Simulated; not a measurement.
# Band gap of P (layers cut from the bulk crystal) from density functionals to GW, part 2 of 2

Which level of theory is worth its cost for the gap of P (layers cut from the bulk crystal)?

Density functionals, hybrids and G0W0, plane waves, PAW. Known limits of the many-body steps: not at the basis limit; coarse mesh for a sheet.

So far. Step 4 (HSE06 on the 4×6×1 mesh): The gap stands +0.68 eV against PBE. Step 5 (PBE0 on the 4×6×1 mesh): The gap stands +1.36 eV against PBE.

In doubt: masses and optical values from hybrid runs of this build are listed as unsure (step 7), which bears on the screening that GW takes from such a start.

**6. G0W0@PBE, 6×8×1 mesh, 651 empty bands, screening to 80 eV**

G0W0 replaces the xc potential by the self-energy, built once from these orbitals. Only a window of levels is corrected, while the sums run over the empty bands that the input names.

This step: G0W0 on PBE, plane waves, PAW.

input.yaml reads:

```yaml
crystal:
  lattice:
    - [4.4390622987, 0.0, 0.0]
    - [0.0, 3.2970572555, 0.0]
    - [0.0, 0.0, 27.4]
  atoms:
    - { symbol: P, position: [0.4175124655, 0.3983795, 0.4612794121] }
    - { symbol: P, position: [0.0824875345, 0.8983795, 0.4612794121] }
    - { symbol: P, position: [0.9175124655, 0.8983795, 0.5387205879] }
    - { symbol: P, position: [0.5824875345, 0.3983795, 0.5387205879] }
  periodic: [true, true, false]
kpoints:
  mp_grid: { grid: [6, 8, 1] }
hamiltonian:
  xc: pbe
scf:
  occupations: { method: fixed }
  convergence: { dr2_threshold: 1.0e-10 }
gw:
  n_empty_bands: 651
  ecut_chi: 80.0
  qp_bands: [v2, c2]
  qp_kpoints: band_edges
  screening: { model: contour_deformation }
```

The run is started by

```
> dft run input.yaml --threads 2 --pin off --max-ram 92160MiB --backend cuda --events-out ev --progress --plain --runs-dir out --devices 1 --max-vram 13GiB  # rebuilt from the run's record
```

Numbers of over 12 decimals in the logs are rounded to 6 here.

What it wrote:

```text
GPUs: using 1 of 1 available (devices: 1).
[...]
GPU FFT provider: cuFFT
GPU libraries: cuBLAS 13.8.2, cuFFT 12.4.0, cuSOLVER 12.3.4
Crystal: 4 atoms, lattice volume = 401.022 Å³
Basis set: ecut = 420 eV, 7891 PW (Γ)
Bands: 14, of which v1, the nominal top of the filled ones, is band 10 counted from 1 (9 counted from 0)
Symmetry: 8 space group operations
[...]
k-points: 20 of 48
[...]
1    12     -2.4096    -8.6795    -4.2604   -13.4431  0.6772    -1.8642    -1.9063  root
[...]
19     9     -6.2211   -15.4961     1.7706   -13.2469  0.6681    -6.7348    -6.6998  root
    19    10     -6.2211   -15.4961     1.7706   -13.2469  0.6681    -6.7348    -6.6998  root
    19    11     -2.5188    -7.4340    -3.9816   -11.8589  0.6893    -2.0468    -2.0755  root
    19    12     -2.5188    -7.4340    -3.9816   -11.8589  0.6893    -2.0468    -2.0755  root
[key lines of the parts left out:]
SCF converged after 7 iterations
Free energy (F): -3022.630098 eV
Fermi energy:    -4.918369 eV
```

Wall time 47 s (1 × NVIDIA H100 80GB HBM3 (shared by 6 runs) with 2 threads of AMD EPYC 7R13 (Zen 3), shared host); peak memory 4.1 GiB.

Numbers from this step:

```
bands summed                                 : 661
plane waves in the screening matrix          : 653
G0W0 gap on the mesh                         : 1.511 eV
k of the valence top                         : 0, 0, 0
k of the conduction bottom                   : 0, 0, 0
starting gap on the mesh                     : 0.7369 eV
least direct G0W0 gap on the computed points : 1.511 eV
```

The gap on the mesh goes from 0.74 eV to 1.51 eV, a correction of +0.77 eV. Between the two edge states, bare exchange in place of the xc potential would open the gap by 4.92 eV, and correlation takes back 4.14 eV.

**7. G0W0@HSE06, 6×8×1 mesh, 302 empty bands, screening to 48 eV**

The same correction from a different start measures what one shot leaves open. Bands and cutoff are not those of the step before, so part of the change comes from them.

This step: G0W0 on HSE06, plane waves, PAW.

input.yaml, as its differences from that of step 6:

```diff
@@ -14,9 +14,8 @@
 hamiltonian:
-  xc: pbe
+  xc: hse06
 scf:
   occupations: { method: fixed }
-  convergence: { dr2_threshold: 1.0e-10 }
 gw:
-  n_empty_bands: 651
-  ecut_chi: 80.0
+  n_empty_bands: 302
+  ecut_chi: 48.0
   qp_bands: [v2, c2]
```

What it wrote:

```text
GPUs: using 1 of 1 available (devices: 1).
[...]
GPU FFT provider: cuFFT
GPU libraries: cuBLAS 13.8.2, cuFFT 12.4.0, cuSOLVER 12.3.4
Crystal: 4 atoms, lattice volume = 401.022 Å³
Basis set: ecut = 420 eV, 7891 PW (Γ)
Bands: 14, of which v1, the nominal top of the filled ones, is band 10 counted from 1 (9 counted from 0)
Symmetry: 8 space group operations
[...]
k-points: 20 of 48
[...]
1    11     -3.7550    -7.3274    -2.9461   -10.7987  0.7733    -3.2210    -3.2298  root
     1    12     -2.0047    -8.4332    -3.7006   -12.7631  0.7520    -1.3596    -1.3754  root
[...]
19     9     -6.8078   -15.5831     1.7533   -13.7548  0.7433    -6.8830    -6.8828  root
    19    10     -6.8078   -15.5831     1.7533   -13.7548  0.7433    -6.8830    -6.8828  root
    19    11     -2.1616    -7.1630    -3.4702   -11.1884  0.7643    -1.5944    -1.6064  root
    19    12     -2.1616    -7.1630    -3.4702   -11.1884  0.7643    -1.5944    -1.6064  root
[key lines of the parts left out:]
Free energy (F): -3024.414685 eV
Fermi energy:    -5.347315 eV
```

Wall time 3.2 min (1 × NVIDIA H100 80GB HBM3 (shared by 6 runs) with 2 threads); peak memory 2.8 GiB; 3.4 min of CPU time.

Numbers from this step:

| Quantity | Value |
| --- | --- |
| bands summed | 312 |
| plane waves in the screening matrix | 309 |
| G0W0 gap on the mesh | 1.960 eV |
| k of the valence top | 0, 0, 0 |
| k of the conduction bottom | 0, 0, 0 |
| starting gap on the mesh | 1.395 eV |
| least direct G0W0 gap on the computed points | 1.960 eV |

Against the run with 6×8×1 mesh, 651 empty bands, screening to 80 eV on PBE, the gap moves by +0.45 eV, while the start moved by +0.66 eV.

**8. Gap and cost by level**

Times are wall times on 1 × NVIDIA H100 80GB HBM3 (shared by 6 runs) with 2 threads of AMD EPYC 7R13 (Zen 3), shared host, good to a factor of about two. G0W0 rows are gaps on the mesh, lowered by the amount that the mesh misses the start's edges, a rough step that assumes the same correction there, and left as they are where G0W0 moved an edge. Each GW time includes its own self-consistent start, and the row with a band path holds that path's cost.

```tsv
level	mesh	empty bands, cutoff	gap (eV)	least direct gap (eV)	time
PBE	4×6×1	-	0.73	0.74	3.4 s
r2SCAN	6×8×1	-	0.90	0.90	6.3 s
HSE06	4×6×1	-	1.41	1.41	17 s
PBE0	4×6×1	-	2.10	2.10	32 s
G0W0@PBE	6×8×1	651, 80 eV	1.51	-	47 s
G0W0@HSE06	6×8×1	302, 48 eV	1.96	-	3.2 min
```

**9. What came out**

| Property | Result |
| --- | --- |
| PBE | 0.73 eV |
| r2SCAN | 0.90 eV |
| HSE06 | 1.41 eV |
| PBE0 | 2.10 eV |
| G0W0@PBE | 1.51 eV (661 bands) |
| G0W0@HSE06 | 1.96 eV (312 bands) |
| how G0W0 is read | gap on the mesh, lowered by the amount that the mesh misses the start's edges, a rough step that assumes the same correction there |
| known limits | not at the basis limit; coarse mesh for a sheet |

What this shows: The lowest rung within 0.25 eV of G0W0@PBE is HSE06 (1.41 eV), though that yardstick moves with the start of G0W0. Of the functionals, HSE06 lies nearest G0W0@PBE (−0.10 eV), at 0.36 times its time. The G0W0 values span 0.45 eV over their starting points, which themselves span 0.66 eV; the highest and lowest are at different counts of bands, so the spread is not like for like. PBE0 lies 0.69 eV above HSE06, from the long-range exchange that HSE06 screens away. The G0W0 rows differ in bands and cutoff, so their differences hold a basis part of either sign. Bands and cutoff are finite, so the gap is not at the basis limit. The miss can reach some tenths of an eV and take either sign; the mesh is an error of its own. The mesh in the plane is coarse for a sheet; gap and any exciton binding can still move on denser ones.

[Paths, hosts, dates, memory and timing lines, banners, echoed tables and standing remarks are left out of the program output.]

[Logs are printed without paths, hosts, clocks, repeated set-up lines and the standing remarks that a program may print on its own settings, such as how far it seeks lower states.]

[Runs of the session that timed out or met a known fault of the program may be left out.]

[Cells called generated may have been cut or substituted from an entry of the Crystallography Open Database or the Materials Project.]

[Hosts, paths, dates, database ids (printed as entryN), source tags and the programs' standing remarks are cut or masked in the printed files.]
